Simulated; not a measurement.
# The vacancy V_Cd in CdS (P6_3mc) at charge +1, part 2 of 2

One charge state (+1) of a vacancy in CdS (P6_3mc), run in a cell of 72 host atoms with 1 Cd taken out.

Plane-wave PAW DFT, r2SCAN; relaxation and single points of a defect supercell at fixed charge in a uniform background.

So far: Set-up; Geometry, r2SCAN.

## 3. Single point on the relaxed structure

Level of this step: plane-wave PAW DFT, r2SCAN; single point of a charged defect supercell on the structure relaxed with r2SCAN; PAW set soft_1.

The relaxed structure is kept and the sampling changed to a 2×2×2 shifted mesh. This run also reports how far each state near the gap is spread, and the spin density at the nuclei.

The sampling is now a 2×2×2 shifted mesh.

File qp1_M3.point/input.yaml:

```yaml
crystal:
  checkpoint: "../qp1_M3.relax.run"
  host: checkpoint
total_charge: 1
basis:
  ecutwfc: 500
  xc_grid: 2
hamiltonian:
  xc: r2scan
  pseudopotentials: { kind: paw, paw: { folder: soft_1 } }
kpoints:
  mp_grid: { grid: [2, 2, 2], shift: [0.5, 0.5, 0.5] }
magnetization:
  spin_polarized: true
  initial_magnetization: 3
  spin_locking: { lock_magnetization: hard }
scf:
  occupations: { method: fermi_dirac, width: 0.01 }
  max_iter: 80
output:
  forces: true
  eigenvalues: true
  charged_corrections:
    epsilon: [6.29, 6.29, 6.38]
    static_epsilon: [9.82, 9.82, 10.49]
    defect_position: [0.444444, 0.555556, 0.500053]
  eigenstates: { localisation: true }
  populations: true
  efg: {}
checkpoint:
  read: "../qp1_M3.relax.run"
  write: "../qp1_M3.point.run"
  compress: false
  write_wavefunctions: false
  write_every: 100000
```

On the command line:

```sh
> dft run input.yaml --threads 6 --pin off --max-ram 37683MiB --backend cuda --events-out ev --progress --plain --runs-dir out
```

Numbers of over 12 decimals in the logs are rounded to 6 here.

Output:

```text
[...]
crystal.checkpoint: the structure is that of <dir>, a `relax` run, at its step 4: its result, under r2scan at a charge of 1 e; 71 atoms read, 0 with a starting moment; crystal.structure_sha256 for this input is
Cd: output.efg is read without spin–orbit coupling, which moves field gradients at and beside such atoms by some per cent and up to a factor of two; PAW files take it under magnetization.noncollinear and magnetization.spin_orbit
[...]
concurrent solve slots: 4 of 6 are kept, ahead of what memory takes: no pass of the eigensolver takes more rounds on 4
[...]
GPU FFT provider: cuFFT
GPU libraries: cuBLAS 13.8.2, cuFFT 12.4.0, cuSOLVER 12.3.4
Crystal: 71 atoms, lattice volume = 1829.072 Å³
Basis set: ecut = 500 eV, 46549 PW (Γ), exchange–correlation on 192×192×200 points (8 copies of the dense FFT grid, shifted against one another)
Bands: 551, of which v1, the nominal top of the filled ones, is band 458 counted from 1 (457 counted from 0)
Symmetry: 1 space group operations
[...]
k-points: 4 of 8 (time reversal used)
[...]
Stability of the state it starts from, as read at its close in the collinear treatment: not read, because the mixer in use, unlike msr1, does not test its closes by its own steps (another_mixer); its run was given moments
Starting moments: Σ|m| = 3 μB on 71 of 71 sites; this step starts from the density that it was given
[...]
GPU buffer pool allocated for 921600 grid points (all kernels)
[...]
SCF iter   1: F=—  HF=-322057.314779 eV  |F-HF|=—  |Δ(HF+E_count)|=         —  Δρ=1.01e-3 (↑3.57e-4 ↓1.01e-3)  dr2=6.06e-2  dr2_τ=3.07e-4  dr2_m=4.98e-3  M=3.000 μB ∫|m|=3.353 μB  β_m=1.20  ethr=7.20e-6  ⟨swp⟩=10.5  Hψ=29124  notcnv=0  defer=1
[...]
spin=Collinear: Kerker preconditioning applied to the charge; magnetization (m = ρ↑ − ρ↓) channel mixes plain (no charge-response kernel on spin).
SCF iter   2: F=—  HF=-322057.325144 eV  |F-HF|=—  |Δ(HF+E_count)|=   1.04e-2  Δρ=1.10e-3 (↑3.93e-4 ↓1.10e-3)  dr2=1.52e-1  dr2_τ=1.98e-4  dr2_m=2.57e-3  M=3.000 μB ∫|m|=3.358 μB  β_m=1.20  ethr=6.62e-6  ⟨swp⟩=3.0  Hψ=7928  notcnv=0  defer=350  κ⁻¹=1.0e0(r=1)
[...]
SCF iter  22: F=-322057.325991 eV  HF=-322057.325991 eV  |F-HF|=1.16e-8  |Δ(HF+E_count)|=   1.84e-7  Δρ=2.73e-7 (↑2.35e-7 ↓2.73e-7)  dr2=6.84e-9  dr2_τ=4.06e-11  dr2_m=1.89e-10  M=3.000 μB ∫|m|=3.354 μB  ethr=2.03e-12  ⟨swp⟩=4.0  Hψ=11548  notcnv=0
SCF 1 converged in 22 iterations: F = -322057.325991 eV  dr2 = 6.84e-9
[...]
this state was not tested for a lower state beside it, because the mixer in use, unlike msr1, does not test its closes by its own steps (another_mixer; see scf.mixing.algorithm and scf.lower_state_search)
SCF converged after 22 iterations
Magnetization: 3.0000 μB (459.0000 up, 456.0000 down)
Absolute magnetization: 3.3581 μB (∫|ρ↑−ρ↓|, with the PAW one-centre terms)
[...]
Per-site moments (μB) at R_I (Å): [(0.00200326, 1.049102), (0.00323379, 1.048543), (0.016791, 1.047363), [... 68 left out ...]
Free energy (F): -322057.325991 eV
[...]
Internal energy: -322057.318123 eV  (E = F + TS)
E sigma→0 (E₀):  -322057.322057 eV
Entropy (-TS):   -0.007868 eV (-0.111 meV/atom)
Fermi energy:    5.912952 (↑ 7.134687, ↓ 5.896616) eV
[...]
--- Forces (eV/Å), atoms counted from 1 ---
  atom   1  Cd    -0.03038008     0.00825476     0.01484991
  atom   2  Cd     0.02397697    -0.00982574     0.04429187
  [... 6 atoms left out ...]
  atom   9  Cd    -0.02888419    -0.00771373     0.05593689
  [... 1 atom left out ...]
  atom  11  S     -0.03469970    -0.04756212     0.00404537
  [... 1 atom left out ...]
  atom  13  Cd     0.01850290     0.02930498    -0.00657649
  [... 19 atoms left out ...]
  atom  33  Cd    -0.03187939     0.01570469    -0.00474437
  [... 1 atom left out ...]
  atom  35  S      0.01323561    -0.02036082    -0.01077876
  [... 1 atom left out ...]
  atom  37  Cd    -0.05527024     0.02276322    -0.00068702
  [... 1 atom left out ...]
  atom  39  S      0.02602118     0.01042997     0.03547351
  atom  40  Cd    -0.01707768     0.02019685     0.00957187
  [... 1 atom left out ...]
  atom  42  S      0.03223426     0.04497957     0.03723851
  [... 1 atom left out ...]
  atom  44  Cd    -0.00670029    -0.03600522    -0.00740343
  [... 27 atoms left out ...]
  max |Σ_I F_I| component: 4.22e-3 eV/Å
--- PAW observables at the nuclei: V_zz in 10²¹ V/m², potentials from the cell's mean, atoms counted from 1 ---
  [... 16 lines on atoms farther from the defect left out ...]
  atom   9  Cd V_zz =    -1.386804   η = 0.6493   by run symmetry: allowed
            electrostatic potential = -7703.794929 V   contact ρ = 1092707.948922 e/Å³   contact ρ_s (e/Å³): all electrons -0.945790, valence -0.891837
  [... 2 lines on atoms farther from the defect left out ...]
  atom  11  S  V_zz =    +6.492318   η = 0.0461   by run symmetry: allowed
[...]
atom  13  Cd V_zz =    +2.015642   η = 0.4088   by run symmetry: allowed
[...]
atom  33  Cd V_zz =    -1.363645   η = 0.1763   by run symmetry: allowed
[...]
atom  35  S  V_zz =    +5.885211   η = 0.0120   by run symmetry: allowed
[...]
atom  37  Cd V_zz =    +2.147876   η = 0.1791   by run symmetry: allowed
[...]
atom  39  S  V_zz =    +4.909862   η = 0.0158   by run symmetry: allowed
[...]
atom  40  Cd V_zz =    -1.642098   η = 0.7266   by run symmetry: allowed
[...]
atom  42  S  V_zz =    +4.822780   η = 0.0794   by run symmetry: allowed
[...]
atom  44  Cd V_zz =    +2.155931   η = 0.3698   by run symmetry: allowed
[...]
F Makov-Payne    = n/a  (the rows are of the electrons' constant alone; dft place-levels tells what screens the charge)
[...]
--- Band table (eV; the first three rows and the last of 8) ---
[...]
[... further k-points left out ...]
--- Löwdin populations: 71 sites ---
  site symbol       q [e]    m [muB]
     0     Cd     18.6974     0.0000
     1     Cd     18.6973     0.0002
  [... 6 atoms left out ...]
     8     Cd     18.6929    -0.0002
  [... 1 atom left out ...]
    10      S      6.8504     0.4690
  [... 1 atom left out ...]
    12     Cd     18.6941     0.0003
  [... 19 atoms left out ...]
    32     Cd     18.6935    -0.0001
  [... 1 atom left out ...]
    34      S      6.8622     0.4390
  [... 1 atom left out ...]
    36     Cd     18.6948     0.0003
  [... 1 atom left out ...]
    38      S      6.8635     0.4224
    39     Cd     18.6935     0.0001
  [... 1 atom left out ...]
    41      S      6.8747     0.4127
  [... 1 atom left out ...]
    43     Cd     18.6953     0.0002
  [... 27 atoms left out ...]
  spilling = 0.006940 (of n_electrons = 915.000000)
```

Run time: 41 s. Hardware: 1 × NVIDIA H100 80GB HBM3 with 6 threads of AMD EPYC 7R13 (Zen 3), shared host; peak memory 5.9 GiB; 3.2 min of CPU time.

In the SCF lines HF is the Harris–Foulkes energy and dr2 the Hartree energy of the density residual, in eV; the loop may stop once dr2 is under the threshold and the program's other checks hold. Hψ counts applications of the Hamiltonian.

Under r2SCAN at a 2×2×2 shifted mesh the largest force component on this structure is 0.06 eV/Å.

From eigenstates.tsv, first k-point; energies on the run's zero. The participation number counts the atoms that a state is spread over, of 71; bands count from 0.

```tsv
spin	band	energy (eV)	occupation	participation	largest share on	share
down	451	5.605	1.00	33.0	S42	0.09
down	452	5.659	1.00	42.5	S16	0.05
down	453	5.670	1.00	44.9	S62	0.04
down	454	5.750	1.00	40.9	S42	0.06
down	455	5.803	1.00	44.4	S35	0.04
down	456	5.899	0.45	13.5	S11	0.22
down	457	6.034	0.00	7.7	S39	0.32
down	458	6.099	0.00	8.3	S35	0.26
down	459	8.824	0.00	70.4	Cd18	0.02
down	460	9.377	0.00	58.5	Cd60	0.03
down	461	9.435	0.00	57.4	Cd34	0.04
up	453	5.595	1.00	41.8	S42	0.05
up	454	5.612	1.00	43.9	S16	0.04
up	455	5.631	1.00	50.0	S46	0.03
up	456	5.637	1.00	48.8	S59	0.03
up	457	5.780	1.00	49.9	S66	0.03
up	458	5.821	1.00	50.2	S71	0.03
up	459	8.784	0.00	70.5	Cd48	0.02
up	460	9.344	0.00	58.6	Cd25	0.03
up	461	9.393	0.00	57.2	Cd34	0.04
up	462	9.624	0.00	68.9	Cd68	0.02
up	463	9.954	0.00	60.2	Cd26	0.04
```

Valence electrons by atom (Löwdin), nearest atoms first, with the excess over far atoms of the same element, which can also hold differences between inequivalent host sites (the log counts sites from 0):

```tsv
atom	distance from the centre (Å)	electrons	excess
S39	2.45	6.863	-0.223
S42	2.50	6.875	-0.212
S11	2.52	6.850	-0.236
S35	2.53	6.862	-0.224
Cd44	4.08	18.695	-0.001
Cd9	4.08	18.693	-0.004
Cd40	4.08	18.694	-0.003
Cd37	4.09	18.695	-0.002
```

The largest moments in the atoms' spheres: S11 0.32, S35 0.30, S39 0.29, S42 0.28, S58 0.08, S27 0.08 μB.

Contact couplings A = (2/3) μ0 ge μB gN μN ρs / (2S h), for each element's most abundant magnetic isotope:

```tsv
atom	isotope	distance from the centre (Å)	contact spin density (e/Å³)	A (MHz)
Cd30	111Cd	4.13	-0.980	46.1
Cd61	111Cd	4.15	-0.970	45.6
Cd14	111Cd	4.15	-0.967	45.5
Cd6	111Cd	4.14	-0.955	44.9
Cd9	111Cd	4.08	-0.946	44.5
Cd45	111Cd	4.14	-0.935	44.0
Cd33	111Cd	4.11	-0.918	43.2
Cd69	111Cd	4.13	-0.913	42.9
Cd40	111Cd	4.08	-0.891	41.9
Cd37	111Cd	4.09	-0.832	39.1
```

From the caveats of place-levels on the r2SCAN run of this state at a 2×2×2 shifted mesh, each cut to its opening words:

- charge +1 (3 μB): it parts from the run at its places by a charge that spreads by about 3 Å along one vector (2.3 Å or more is wide), by its potential at epsilon [6.29, 6.29, [...]
- charge +1 (3 μB): a band-filling correction moves a carrier to the host's band edge, which changes its energy by -0.211 eV
- charge +1 (3 μB): its moments are held at its close (magnetization.spin_locking), by a field of 0.016 eV a Bohr magneton, and its energy and levels are of the state that this [...]
- charge +1 (3 μB): flagged: stability check not made

## 4. Summary of results

```
charge                                                                 : +1
total moment                                                           : 3.00 μB, locked in the input
energy gained in the first finished relaxation of this state as set up : 0.57 eV, from the randomly displaced start
largest displacement from the ideal sites                              : 0.11 Å
atoms nearest to the centre                                            : S 2.45, S 2.50, S 2.52, S 2.53, Cd 4.08, Cd 4.08, Cd 4.08, Cd 4.09, Cd 4.10, Cd 4.11, Cd 4.13, Cd 4.13, Cd 4.14, Cd 4.14 Å
states at the filling edge                                             : filled in part
largest moment in an atom's sphere                                     : 0.32 μB on S11; 2 others come within a tenth of that
```

At charge +1 the cell relaxes by 0.57 eV from its start (a figure that depends in part on that start) in its first finished relaxation; after the last one (r2SCAN) atoms stand up to 0.11 Å from the ideal sites. place-levels (r2SCAN) holds charge +1 at 3 μB (lowest) and 1 μB (0.03 eV over the lowest), and puts (+1/0) at 0.00 eV (with band filling) above the valence top, with a gap of 1.63 eV. The energy fell by 0.566 eV from the randomly displaced start; against the sites as typed, S39 ends farthest off, by 0.11 Å, once the mean shift is taken out. Against a neutral run at the same places, place-levels reads the difference in charge as wide (2.98 Å where it is widest against the cell, wide from 2.34 Å); the carrier so read can be that of either run. Under r2SCAN at a 2×2×2 shifted mesh, some levels at the filling edge are filled in part, under a smearing of 0.01 eV. Under r2SCAN at a 2×2×2 shifted mesh, the place-levels run that reads this state adds a band-filling term of -0.21 eV, which it does where it finds carriers beyond a band edge of the host. Under r2SCAN the spin or a carrier reads as spread out; as far as it is, those hyperfine couplings shrink as the cell grows and aren't those of a centre alone. Limits: r2SCAN makes the gap too small and tends to spread out bound carriers; spin–orbit coupling, which can matter with heavy atoms, is left out.

[Logs are printed without paths, hosts, clocks, repeated set-up lines and the standing remarks that a program may print on its own settings, such as how far it seeks lower states.]

[Hosts, paths, dates, database ids (printed as entryN), source tags and the programs' standing remarks are cut or masked in the printed files.]

[A defect's name tells the site on which it was built; relaxed atoms can leave that site.]

[For some hosts the program warned that the k-mesh of the response run may be too coarse for force constants and the static dielectric constant; such warnings are not shown here.]
